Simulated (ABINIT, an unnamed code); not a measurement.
Two runs on Ga2O3 (R-3c).

```xyz
10
Lattice="2.4987 1.4426 4.4835 -2.4987 1.4426 4.4835 0.0000 -2.8852 4.4835" Properties=species:S:1:pos:R:3 pbc="T T T"
Ga    0.0000    0.0000   11.5082
Ga    0.0000    0.0000    8.6678
Ga    0.0000    0.0000    1.9425
Ga    0.0000    0.0000    4.7829
O     0.7575    1.5732    5.6044
O     0.9837   -1.4426    5.6044
O    -1.7412   -0.1306    5.6044
O    -0.7575   -1.5732    7.8462
O     1.7412    0.1306    7.8462
O    -0.9837    1.4426    7.8462
```

The cell and positions are those that the Materials Project relaxed with its own functionals (PBE, PBE+U or r2SCAN), kept fixed. This is not the form that Ga2O3 usually takes at ambient conditions.

The first (ABINIT, G0W0 on PBE, norm-conserving files, 4×4×4 mesh, 241 bands, screening to 141.5 eV, Godby-Needs plasmon pole) moved the gap on the mesh from 2.86 eV to 4.25 eV.

Question: What gap does the second give (ABINIT, G0W0 on PBE, norm-conserving files, 4×4×4 mesh, 241 bands, screening to 141.5 eV, Engel-Farid plasmon pole)?

4.22 eV, that is −0.03 eV from the first. These two treatments agree here; that need not hold for other pole counts or grids.

In the G0W0 run levels were corrected at 2 k points alone, so a gap called «on the mesh» is the least over those, and an edge elsewhere would be missed.

The many-body steps are scalar-relativistic: spin-orbit coupling is not in them.

Measured cost of this study's runs, whether or not they are used above (ABINIT, PBE, Ga2O3, 10 atoms, cutoff 45 Ha), all on 16 MPI ranks of Arm Neoverse V1, shared host:

| run | k-mesh | bands | screening cutoff | frequencies | runs | wall time |
| --- | --- | --- | --- | --- | --- | --- |
| SCF | 6×6×6 | – | – | – | 1 | 2.2 min |
| states at fixed density | 4×4×4 | 555 | – | – | 1 | 12 min |
| screening | 4×4×4 | 241 | 5.2 Ha | plasmon pole | 1 | 29 min |
| G0W0 self-energy | 4×4×4 | 241 | 5.2 Ha | plasmon pole | 2 | 71 to 76 s each |

Each time is that of one step. Some steps read the files of earlier runs, which need not all be listed here.

[Paths, hosts, dates, memory and timing lines, banners, echoed tables and standing remarks are left out of the program output.]

[Logs are printed without paths, hosts, clocks, repeated set-up lines and the standing remarks that a program may print on its own settings, such as how far it seeks lower states.]

[Runs of the session that timed out or met a known fault of the program may be left out.]

[Hosts, paths, dates, database ids (printed as entryN), source tags and the programs' standing remarks are cut or masked in the printed files.]

[G0W0 gaps are taken among the corrected bands and points alone; a level outside them can change the order at an edge.]

[Where the unnamed code stands beside ABINIT at settings called matched, ABINIT's density can come from a denser mesh and the files from another edition; pairs whose starting gaps differed by over 0.03 eV were left out, so agreement reads better than it is.]
